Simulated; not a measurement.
# A hole started on a pair of O atoms pulled together in Li2O (Fm-3m)

Aim: find out whether an added hole stays on a pair of O atoms pulled together in Li2O (Fm-3m) by distorting the lattice there, how its energy compares with the band edge, and how the answer depends on the level of theory. The model is a cell of 192 host atoms.

Method: plane-wave PAW DFT, PBE0 form with 0.339 exact exchange; relaxation of all atoms of a supercell at fixed charge in a uniform background.

In doubt: the hybrid run may have settled on a false gap or state, so the values of those runs are not to be relied on.

## 1. Set-up

The cell holds 192 atoms: 128 Li and 64 O. Its edges and angles: a = 13.085 Å, b = 13.085 Å, c = 13.085 Å, α = 60.0°, β = 60.0°, γ = 60.0°. It derives from Li2O (space group Fm-3m). Nearest the centre at fractional (0.375, 0.500, 0.500): O81 at 1.07 Å, O129 at 1.07 Å, Li80 at 1.16 Å, Li64 at 1.16 Å, Li68 at 2.59 Å, Li76 at 2.59 Å, Li116 at 2.59 Å, Li28 at 2.59 Å. The cell carries charge +1.

Known beforehand: the electronic dielectric constant, 2.95, and the static one, 7.92, computed on the host (DFPT, PBEsol).

The cell's shortest repeat is 13.1 Å.

The centre named in tables marks the trial (a pair of O atoms pulled together), and distances without another origin count from it. The distances above are those of the displaced start.

## 2. Relaxation with the hole, PBE0 (α = 0.339)

A share of exact exchange removes much of the self-interaction that would spread the carrier over the cell. Its share α is set to 1/ε∞ of the host. A carrier doesn't trap itself from the perfect lattice, where equivalent sites compete, so the atoms around the trial site start displaced and the spin starts there. The total moment is locked to that of one carrier.

The input, qp1_M1_trap.hrelax/input.yaml:

```yaml
crystal:
  lattice:
    - [0.0, 9.25241947, 9.25241947]
    - [9.25241947, 0.0, 9.25241947]
    - [9.25241947, 9.25241947, 0.0]
  atoms:
    - { symbol: Li, position: [0.1875, 0.1875, 0.1875] }
    - { symbol: Li, position: [0.0625, 0.0625, 0.0625] }
[... 13 atom lines left out ...]
    - { symbol: Li, position: [0.1875, 0.4375, 0.4375] }
[... 2 atom lines left out ...]
    - { symbol: Li, position: [0.1875, 0.4375, 0.6875] }
[... 8 atom lines left out ...]
    - { symbol: Li, position: [0.1875, 0.6875, 0.4375] }
[... 2 atom lines left out ...]
    - { symbol: Li, position: [0.1875, 0.6875, 0.6875] }
    - { symbol: Li, position: [0.0625, 0.5625, 0.5625] }
[... 2 atom lines left out ...]
    - { symbol: Li, position: [0.0625, 0.5625, 0.8125] }
    - { symbol: O, position: [0.0, 0.5, 0.75] }
[... 7 atom lines left out ...]
    - { symbol: Li, position: [0.0625, 0.8125, 0.5625] }
    - { symbol: O, position: [0.0, 0.75, 0.5] }
[... 6 atom lines left out ...]
    - { symbol: Li, position: [0.4375, 0.1875, 0.4375] }
[... 2 atom lines left out ...]
    - { symbol: Li, position: [0.4375, 0.1875, 0.6875] }
[... 5 atom lines left out ...]
    - { symbol: Li, position: [0.4375, 0.4375, 0.1875] }
[... 2 atom lines left out ...]
    - { symbol: Li, position: [0.4375, 0.4375, 0.4375] }
[... 2 atom lines left out ...]
    - { symbol: Li, position: [0.4375, 0.4375, 0.6875] }
    - { symbol: Li, position: [0.3125, 0.3125, 0.5625] }
[... 2 atom lines left out ...]
    - { symbol: Li, position: [0.3125, 0.3125, 0.8125] }
    - { symbol: O, position: [0.25, 0.25, 0.75] }
    - { symbol: Li, position: [0.4375, 0.6875, 0.1875] }
[... 2 atom lines left out ...]
    - { symbol: Li, position: [0.4375, 0.6875, 0.4375] }
    - { symbol: Li, position: [0.3125, 0.5625, 0.3125] }
    - { symbol: O, position: [0.25, 0.5, 0.25] }
[... 1 atom line left out ...]
    - { symbol: Li, position: [0.3125, 0.5625, 0.5625] }
    - { symbol: O, position: [0.293556, 0.5, 0.5], spin: 0.5 }
[... 1 atom line left out ...]
    - { symbol: Li, position: [0.3125, 0.5625, 0.8125] }
    - { symbol: O, position: [0.25, 0.5, 0.75] }
[... 4 atom lines left out ...]
    - { symbol: Li, position: [0.3125, 0.8125, 0.3125] }
    - { symbol: O, position: [0.25, 0.75, 0.25] }
[... 1 atom line left out ...]
    - { symbol: Li, position: [0.3125, 0.8125, 0.5625] }
    - { symbol: O, position: [0.25, 0.75, 0.5] }
[... 6 atom lines left out ...]
    - { symbol: Li, position: [0.6875, 0.1875, 0.4375] }
[... 8 atom lines left out ...]
    - { symbol: Li, position: [0.6875, 0.4375, 0.1875] }
[... 2 atom lines left out ...]
    - { symbol: Li, position: [0.6875, 0.4375, 0.4375] }
    - { symbol: Li, position: [0.5625, 0.3125, 0.3125] }
[... 2 atom lines left out ...]
    - { symbol: Li, position: [0.5625, 0.3125, 0.5625] }
    - { symbol: O, position: [0.5, 0.25, 0.5] }
[... 2 atom lines left out ...]
    - { symbol: O, position: [0.5, 0.25, 0.75] }
[... 4 atom lines left out ...]
    - { symbol: Li, position: [0.5625, 0.5625, 0.3125] }
    - { symbol: O, position: [0.5, 0.5, 0.25] }
[... 1 atom line left out ...]
    - { symbol: Li, position: [0.5625, 0.5625, 0.5625] }
    - { symbol: O, position: [0.456444, 0.5, 0.5], spin: 0.5 }
[... 2 atom lines left out ...]
    - { symbol: O, position: [0.5, 0.5, 0.75] }
[... 5 atom lines left out ...]
    - { symbol: O, position: [0.5, 0.75, 0.25] }
[... 2 atom lines left out ...]
    - { symbol: O, position: [0.5, 0.75, 0.5] }
[... 23 atom lines left out ...]
    - { symbol: O, position: [0.75, 0.25, 0.5] }
[... 8 atom lines left out ...]
    - { symbol: O, position: [0.75, 0.5, 0.25] }
[... 17 atom lines left out ...]
    - { symbol: O, position: [0.75, 0.75, 0.75] }
  host:
    repeats: [4, 4, 4]
    atoms:
      - { symbol: Li, position: [0.75, 0.75, 0.75] }
      - { symbol: Li, position: [0.25, 0.25, 0.25] }
      - { symbol: O, position: [0.0, 0.0, 0.0] }
total_charge: 1
basis:
  ecutwfc: 420
  xc_grid: 2
hamiltonian:
  xc: { preset: pbe0, exx: 0.339 }
kpoints:
  mp_grid: { grid: [1, 1, 1] }
magnetization:
  spin_polarized: true
  initial_magnetization: 1
  spin_locking: { lock_magnetization: hard }
scf:
  occupations: { method: fixed }
  max_iter: 80
output:
  forces: true
  charged_corrections:
    epsilon: 2.95
    static_epsilon: 7.92
    defect_position: [0.375, 0.5, 0.5]
relax:
  f_tol: 0.03
  max_steps: 45
  random_displacement: { amplitude: 0.02, seed: 3137 }
checkpoint:
  write: "../qp1_M1_trap.hrelax.run"
  compress: false
  write_wavefunctions: true
  write_every: 100000
```

On the command line:

```
$ dft run input.yaml --threads 32 --pin off --max-ram 84787MiB --backend cuda --events-out ev --progress --plain --runs-dir out --max-vram 78GiB
```

Numbers of over 12 decimals in the logs are rounded to 6 here.

Output:

```text
[... repeated set-up lines and file paths are left out, and long positions are rounded to six places ...]
Engine: dft, aarch64-unknown-linux-gnu
Pseudopotentials: kind: paw
Pseudopotential: Li, paw, valence charge 3, recommended cutoff 420 eV (normal), Li.paw
Pseudopotential: O, paw, valence charge 6, recommended cutoff 420 eV (normal), O.paw
Functional definition: unnamed
  parameter a_1 = 0.339
  exchange = (1 - a_1)*pbe_x + a_1*exact_x
  correlation = pbe_c
davidson cushion auto → on  (no smearing: the cushion is to keep the highest requested band from converging to the state above it; pin scf.eigensolver.cushion to override)
device memory: the entry about to start is reckoned to put 7.9 GiB on a device that reports 178.6 GiB free (of which the cap on the GPU budget leaves the run 78.0 GiB)
GPU FFT provider: cuFFT
GPU libraries: cuBLAS 13.8.1, cuFFT 12.4.0, cuSOLVER 12.3.2
GPU matrix products: emulated (plane waves: as basis.precision tells), large ones in fixed point in workspaces of 1.00 GiB
Crystal: 192 atoms, lattice volume = 1584.149 Å³
Basis set: ecut = 420 eV, 30923 PW (Γ), exchange–correlation on 180×180×180 points (8 copies of the dense FFT grid, shifted against one another)
Bands: 576, of which v1, the nominal top of the filled ones, is band 384 counted from 1 (383 counted from 0)
Symmetry: 1 space group operations
k-points: 1
Non-local potential: Li, projectors of the file, l = 0: 3, l = 1: 2, l = 2: 1
Non-local potential: O, projectors of the file, l = 0: 2, l = 1: 2, l = 2: 1
PAW form: soft (Blöchl's): semilocal exchange-correlation on the pseudo side does not see the compensation charge
PAW frozen core: O, regenerated for the run's functional, and the local potential with it (the file was generated under x = pbe(κ = 0.804, μ = 0.219515), c = pbe(β = 0.066725))
PAW one-centre angular grid: Li, 110 points (default); XC on 64 Gauss nodes
PAW one-centre angular grid: O, 110 points (default); XC on 64 Gauss nodes
Initial density: superposition of atomic densities (chi_scale 0.1, normalization cell, long waves kept (reshape's long-wave potential 0.12 eV rms))
Starting moments: Σ|m| = 1 μB on 2 of 192 sites
Initial wavefunctions: pseudopotential atomic-orbital guess
GPU buffer pool allocated for 729000 grid points (all kernels)
GPU transforms: local potential and band sums: pruned to the plane-wave sphere, on 90×90×90
Functional: x = pbe(κ = 0.804, μ = 0.219515), c = pbe(β = 0.066725), warm-up for x = 0.661 pbe(κ = 0.804, μ = 0.219515) + 0.339 exact, c = pbe(β = 0.066725)
iter 1 solved again at ethr=3.72e-3 eV; its pass at ethr=1.00e-1 eV (dr2=2.85e1 eV) is discarded
SCF iter   1: F=—  HF=-62712.930024 eV  |Δ(HF+E_count)|=         —  Δρ=2.47e-2 (↑2.37e-2 ↓2.47e-2)  dr2=2.89e1  dr2_m=1.97e-1  M=1.000 μB ∫|m|=1.072 μB  Hψ=8912  reapply=2
preconditioner: auto → none  [insulator: Δε(μ)=0.850 eV  Ē_g=14.879 eV  n_scr=338 (ndim 8)  ℏωp=21.1 eV  f_vac=0.000]
SCF iter   2: F=—  HF=-62708.922258 eV  |Δ(HF+E_count)|=    4.01e0  Δρ=1.99e-2 (↑1.68e-2 ↓1.99e-2)  dr2=1.56e1  dr2_m=3.36e-1  M=1.000 μB ∫|m|=1.219 μB  Hψ=2552
SCF iter   3: F=—  HF=-62711.510444 eV  |Δ(HF+E_count)|=    2.59e0  Δρ=1.55e-2 (↑1.33e-2 ↓1.55e-2)  dr2=1.58e1  dr2_m=1.09e-1  M=1.000 μB ∫|m|=1.125 μB  Hψ=2773
SCF iter   4: F=—  HF=-62710.080716 eV  |Δ(HF+E_count)|=    1.43e0  Δρ=8.21e-3 (↑2.61e-3 ↓8.21e-3)  dr2=2.69e0  dr2_m=2.43e-1  M=1.000 μB ∫|m|=1.165 μB  Hψ=2591
SCF iter   5: F=—  HF=-62709.778139 eV  |Δ(HF+E_count)|=   3.03e-1  Δρ=6.29e-3 (↑6.76e-4 ↓6.29e-3)  dr2=1.09e0  dr2_m=1.48e-1  M=1.000 μB ∫|m|=1.158 μB  Hψ=2716
SCF iter   6: F=—  HF=-62709.671822 eV  |Δ(HF+E_count)|=   1.06e-1  Δρ=2.78e-3 (↑7.95e-4 ↓2.78e-3)  dr2=1.75e-1  dr2_m=3.16e-2  M=1.000 μB ∫|m|=1.128 μB  Hψ=2671
iter 7 solved again at ethr=2.25e-6 eV; its pass at ethr=2.28e-5 eV (dr2=1.72e-2 eV) is discarded
SCF iter   7: F=—  HF=-62709.668509 eV  |Δ(HF+E_count)|=   3.31e-3  Δρ=6.00e-4 (↑6.00e-4 ↓5.90e-4)  dr2=1.73e-2  dr2_m=1.01e-3  M=1.000 μB ∫|m|=1.113 μB  Hψ=5453
SCF iter   8: F=—  HF=-62709.666286 eV  |Δ(HF+E_count)|=   2.22e-3  Δρ=8.43e-4 (↑2.35e-4 ↓8.43e-4)  dr2=1.78e-2  dr2_m=2.85e-3  M=1.000 μB ∫|m|=1.116 μB  Hψ=2976
SCF iter   9: F=—  HF=-62709.665424 eV  |Δ(HF+E_count)|=   8.62e-4  Δρ=1.74e-4 (↑1.09e-4 ↓1.74e-4)  dr2=1.00e-3  dr2_m=1.09e-4  M=1.000 μB ∫|m|=1.115 μB  Hψ=2586
SCF iter  10: F=—  HF=-62709.665883 eV  |Δ(HF+E_count)|=   4.59e-4  Δρ=3.09e-4 (↑6.12e-5 ↓3.09e-4)  dr2=2.53e-3  dr2_m=4.11e-4  M=1.000 μB ∫|m|=1.117 μB  Hψ=2838
SCF iter  11: F=—  HF=-62709.665949 eV  |Δ(HF+E_count)|=   6.55e-5  Δρ=3.83e-4 (↑3.56e-5 ↓3.83e-4)  dr2=4.77e-3  dr2_m=4.76e-4  M=1.000 μB ∫|m|=1.117 μB  Hψ=2661
SCF iter  12: F=—  HF=-62709.665914 eV  |Δ(HF+E_count)|=   3.53e-5  Δρ=3.13e-4 (↑2.01e-5 ↓3.13e-4)  dr2=2.89e-3  dr2_m=3.81e-4  M=1.000 μB ∫|m|=1.117 μB  Hψ=2608
SCF iter  13: F=—  HF=-62709.665862 eV  |Δ(HF+E_count)|=   5.19e-5  Δρ=1.99e-4 (↑1.17e-5 ↓1.99e-4)  dr2=1.16e-3  dr2_m=1.53e-4  M=1.000 μB ∫|m|=1.117 μB  Hψ=2544
SCF iter  14: F=—  HF=-62709.665834 eV  |Δ(HF+E_count)|=   2.75e-5  Δρ=6.29e-5 (↑6.31e-6 ↓6.29e-5)  dr2=1.12e-4  dr2_m=1.58e-5  M=1.000 μB ∫|m|=1.118 μB  Hψ=2544
SCF iter  15: F=—  HF=-62709.665832 eV  |Δ(HF+E_count)|=   2.52e-6  Δρ=8.47e-6 (↑3.51e-6 ↓8.47e-6)  dr2=1.75e-6  dr2_m=3.75e-7  M=1.000 μB ∫|m|=1.118 μB  Hψ=2544
SCF iter  16: F=—  HF=-62709.665832 eV  |Δ(HF+E_count)|=   6.79e-8  Δρ=3.11e-6 (↑1.59e-6 ↓3.11e-6)  dr2=2.15e-7  dr2_m=5.40e-8  M=1.000 μB ∫|m|=1.118 μB  Hψ=2967
SCF iter  17: F=-62709.665832 eV  HF=-62709.665832 eV  |Δ(HF+E_count)|=   1.82e-8  Δρ=1.70e-6 (↑6.41e-7 ↓1.70e-6)  dr2=8.08e-8  dr2_m=1.24e-8  M=1.000 μB ∫|m|=1.118 μB  Hψ=2862
SCF 1 converged in 17 iterations: F = -62709.665832 eV  dr2 = 8.08e-8
  greatest PAW one-centre occupation: 1.001 electrons in one spin orbital (limit 2), on the Li atom at site 79 (counted from 0), in its partial waves of l = 0
the semilocal start has a gap of 0.067 eV: under exact exchange another state, often on complex orbitals, can lie lower than the one that it leads to. A single point with scf.lower_state_search: full and scf.eigensolver.gamma_real: false can look for it
Initial density: handed on by an earlier stage of this run
Starting moments: Σ|m| = 1 μB on 2 of 192 sites; this step starts from the density that it was given
Initial wavefunctions: those handed on with the density
Functional: x = 0.661 pbe(κ = 0.804, μ = 0.219515) + 0.339 exact, c = pbe(β = 0.066725)
[...]
relax step   6: F+E_penalty+E_count = -62723.07980820 eV  Δ(F+E_penalty+E_count) = -1.131e-1 eV  max|allowed force component| = 1.537e-1 eV/Å  Δτ_max = 0.0961 Å  (23 SCF iters, accepted)
relax step   7: F+E_penalty+E_count = -62723.09224575 eV  Δ(F+E_penalty+E_count) = -1.244e-2 eV  max|allowed force component| = 9.018e-2 eV/Å  Δτ_max = 0.0414 Å  (21 SCF iters, dr2 threshold 1.48e-6 eV, accepted)
relax step   8: F+E_penalty+E_count = -62723.11197681 eV  Δ(F+E_penalty+E_count) = -1.973e-2 eV  max|allowed force component| = 1.590e-1 eV/Å  Δτ_max = 0.0258 Å  (29 SCF iters, accepted)
relax step   9: F+E_penalty+E_count = -62723.15226261 eV  Δ(F+E_penalty+E_count) = -4.029e-2 eV  max|allowed force component| = 2.360e-1 eV/Å  Δτ_max = 0.0327 Å  (21 SCF iters, dr2 threshold 8.70e-6 eV, accepted)
relax step  10: F+E_penalty+E_count = -62723.19209908 eV  Δ(F+E_penalty+E_count) = -3.984e-2 eV  max|allowed force component| = 2.104e-1 eV/Å  Δτ_max = 0.0343 Å  (12 SCF iters, dr2 threshold 5.57e-5 eV, accepted)
relax step  11: F+E_penalty+E_count = -62723.19198004 eV  Δ(F+E_penalty+E_count) = +1.190e-4 eV  max|allowed force component| = 2.833e-1 eV/Å  Δτ_max = 0.1319 Å  (12 SCF iters, dr2 threshold 3.52e-5 eV, rejected (line search))
relax step  12: F+E_penalty+E_count = -62723.19209944 eV  Δ(F+E_penalty+E_count) = -3.655e-7 eV  max|allowed force component| = 2.108e-1 eV/Å  Δτ_max = 0.0000 Å  (15 SCF iters, accepted)
relax step  13: F+E_penalty+E_count = -62723.19062857 eV  Δ(F+E_penalty+E_count) = +1.471e-3 eV  max|allowed force component| = 2.826e-1 eV/Å  Δτ_max = 0.1335 Å  (13 SCF iters, dr2 threshold 3.53e-5 eV, rejected (line search))
relax step  14: F+E_penalty+E_count = -62723.23269512 eV  Δ(F+E_penalty+E_count) = -4.060e-2 eV  max|allowed force component| = 5.021e-2 eV/Å  Δτ_max = 0.0650 Å  (23 SCF iters, accepted)
relax step  15: F+E_penalty+E_count = -62723.23425831 eV  Δ(F+E_penalty+E_count) = -1.563e-3 eV  max|allowed force component| = 3.852e-2 eV/Å  Δτ_max = 0.0269 Å  (27 SCF iters, accepted)
relax step  16: F+E_penalty+E_count = -62723.23590490 eV  Δ(F+E_penalty+E_count) = -1.647e-3 eV  max|allowed force component| = 3.961e-2 eV/Å  Δτ_max = 0.0089 Å  (14 SCF iters, accepted)
relax step  17: F+E_penalty+E_count = -62723.23628088 eV  Δ(F+E_penalty+E_count) = -3.760e-4 eV  max|allowed force component| = 8.632e-3 eV/Å  Δτ_max = 0.0078 Å  (24 SCF iters, dr2 threshold 9.23e-7 eV, accepted)
relax step  18: F+E_penalty+E_count = -62723.23628088 eV  Δ(F+E_penalty+E_count) = -2.838e-10 eV  max|allowed force component| = 8.639e-3 eV/Å  Δτ_max = 0.0000 Å  (4 SCF iters, accepted)
relax step  19: F+E_penalty+E_count = -62723.19911153 eV  Δ(F+E_penalty+E_count) = +3.717e-2 eV  max|allowed force component| = 1.678e-1 eV/Å  Δτ_max = 0.1213 Å  (33 SCF iters, rejected (line search))
iter 1 solved again at ethr=1.00e-12 eV; its pass at ethr=1.00e-1 eV (dr2=1.86e-10 eV) is discarded
SCF iter   1: F=—  HF=-62723.236281 eV  |Δ(HF+E_count)|=         —  Δρ=2.10e-7 (↑2.07e-8 ↓2.10e-7)  dr2=2.23e-10  dr2_m=1.80e-10  M=1.000 μB ∫|m|=1.153 μB sched 1.00e-12)  Hψ=5498  reapply=2
SCF iter   2: F=-62723.236281 eV  HF=-62723.236281 eV  |Δ(HF+E_count)|=  5.09e-11  Δρ=1.87e-7 (↑2.13e-8 ↓1.87e-7)  dr2=1.71e-10  dr2_m=1.49e-10  M=1.000 μB ∫|m|=1.153 μB sched 1.00e-12)  Hψ=2610
SCF 56 converged in 2 iterations: F = -62723.236281 eV  dr2 = 1.71e-10
hybrid outer 1: dexx = +1.219e-10 eV, tail = 6.93e-10 eV
SCF iter   1: F=—  HF=-62723.236281 eV  |Δ(HF+E_count)|=         —  Δρ=2.28e-7 (↑2.32e-8 ↓2.28e-7)  dr2=2.42e-10  dr2_m=2.17e-10  M=1.000 μB ∫|m|=1.153 μB sched 5.20e-12)  Hψ=3990  reapply=2
SCF iter   2: F=-62723.236281 eV  HF=-62723.236281 eV  |Δ(HF+E_count)|=  3.64e-11  Δρ=1.97e-7 (↑2.30e-8 ↓1.97e-7)  dr2=1.75e-10  dr2_m=1.69e-10  M=1.000 μB ∫|m|=1.153 μB sched 1.00e-12)  Hψ=2609
SCF 57 converged in 2 iterations: F = -62723.236281 eV  dr2 = 1.75e-10
  Residual-converged pass: ⟨swp⟩=2.0  Hψ=1395  notcnv=0  max |occ|·‖R‖ = 1.2e-6 eV (tolerance 1.3e-6 eV)  dr2=1.75e-10  dr2_m=1.69e-10  dr2_onsite=2.92e-11  max |Δocc| = 0.0e0
hybrid outer 2: dexx = +1.047e-10 eV, tail = 7.45e-10 eV, first dr2_mag = 2.17e-10 eV (risen), Δε = 2.37e-7 eV (about 6.40e-7 eV left of the loop's levels), ΔF = 1.52e-6 eV/Å (tail 8.65e-4)
this state was not tested for a lower state beside it, because the functional holds exact exchange (a hybrid, or Hartree-Fock), whose exchange loop this test does not read (fock_operator); [...]
relax step  20: F+E_penalty+E_count = -62723.23628088 eV  Δ(F+E_penalty+E_count) = -2.474e-10 eV  max|allowed force component| = 8.638e-3 eV/Å  Δτ_max = 0.0000 Å  (4 SCF iters, accepted)
hybrid SCF converged: 2 outer / 4 inner (+0 warm-up), last move |dexx| = 1.05e-10 eV, tail = 7.45e-10 eV
Magnetization: 1.0000 μB (384.0000 up, 383.0000 down)
Absolute magnetization: 1.1537 μB (∫|ρ↑−ρ↓|, with the PAW one-centre terms)
Spin contamination: 0.0059 ħ² per cell (⟨S²⟩ above its minimum at these occupations)
Per-site moments (μB) at R_I (Å): [(3.175361376258835e-6, 0.826858), (-1.672773800185135e-7, 0.823008), (-1.6409687727169468e-7, 0.822025), [... 6 left out ...]
Free energy (F): -62723.236281 eV
Harris-Foulkes:  -62723.236281 eV  (|F-HF|=1.46e-11)
Internal energy: -62723.236281 eV  (E = F + TS)
E sigma→0 (E₀):  -62723.236281 eV
Fermi energy:    0.718495 (↑ 0.714756, ↓ 0.718495) eV
--- Per-component energies (eV) ---
  E_band       = -14015.533508
  E_kinetic    = 14323.665058
  E_local      = -36520.391622  (includes V_loc(G=0)·N_el)
  E_nonlocal   = -1248.600803
  E_hartree    = 12146.171216
  E_xc         = -4312.997422
  E_vxc        = -5520.187222  (∫ρ·V_xc dr)
  E_exx        = -4137.865064  (= α·E_x^exact, valence–valence)
  E_paw        = -10623.169056  (= ΣΔE_a)
  E_vpaw       = -1066.795750  (= ΣTr[D̂ρ^β])
  E_aug_tail   = 0.164525  (compensation charges beyond the density's cutoff)
  E_ewald      = -32348.025047
  E_core_change = -2.188067  (= ΣΔE_core)
  E_smearing   = -0.000000  (= −TS)
  E_closure    = 0.000000  (closes the sum)
  E_deformation_potential = 17.246173  (in the stress; not in F)
  Σ components = -62723.236281   (vs F -62723.236281, Δ=0.00e0)
--- Forces (eV/Å), atoms counted from 1 ---
  atom   1  Li     0.00061277    -0.00020612    -0.00023573
  atom   2  Li     0.00020144     0.00071954     0.00089393
  [... 4 atoms left out ...]
  [... 186 more lines of this table ...]
  max |Σ_I F_I| component: 6.54e-5 eV/Å
--- Charged-cell corrections in eV (Makov–Payne, q = +1.000 e, ε = 7.920) ---
  F (periodic)     = -62723.236281  (uncorrected; the corrections below are reported, never added to it)
  E_corr1          = +0.225236  (monopole, q²α_M/2εL)
  F Makov-Payne    = -62723.011045  (F + E_corr1; no measured alignment; for a localised charge, not one spread in a band: unchecked)
  no potential alignment in this run, which stands beside a crystal: run the host's input off dft write-host-input, and read the two finished runs by dft place-levels (neither reads a slab, a wire or a sheet, whose cell leaves a vacuum)
--- Band table (eV) ---
  k-point 0 ↑: bands = ["-45.9414", "-45.9246", "-45.9163", "-45.9025", "-45.8673", "-45.8534", "-45.8314", "-45.8211", "-45.6865", [... rest cut ...]
  k-point 0 ↓: bands = ["-45.9446", "-45.9275", "-45.9199", "-45.9060", "-45.8721", "-45.8581", "-45.8362", "-45.8257", "-45.6867", [... rest cut ...]
  guard bands above this table: 53 of the run's 576 bands. The solve was not asked for them (output.publish_guard_bands: true or output.eigenvalues: true publishes all)
--- Relaxed structure (20 steps of the walk, 16 accepted, 0 SCFs on fresh bases) ---
  F+E_penalty+E_count = -62723.23628088 eV   max|allowed force component| = 8.638e-3 eV/Å
  atoms:
    - { symbol: Li, position: [0.187699, 0.187380, 0.187290] }
    - { symbol: Li, position: [0.062780, 0.062117, 0.062036] }
    [... 4 atoms left out ...]
  [... 186 more lines of this table ...]
```

Run time: 4.8 min. Hardware: 1 × NVIDIA GB200 with 32 threads of Arm Neoverse V2, shared host; peak memory 3.1 GiB; 16 min of CPU time.

(Continued in part 2 of 2.)

[Logs are printed without paths, hosts, clocks, repeated set-up lines and the standing remarks that a program may print on its own settings, such as how far it seeks lower states.]

[Hosts, paths, dates, database ids (printed as entryN), source tags and the programs' standing remarks are cut or masked in the printed files.]

[For some hosts the program warned that the k-mesh of the response run may be too coarse for force constants and the static dielectric constant; such warnings are not shown here.]
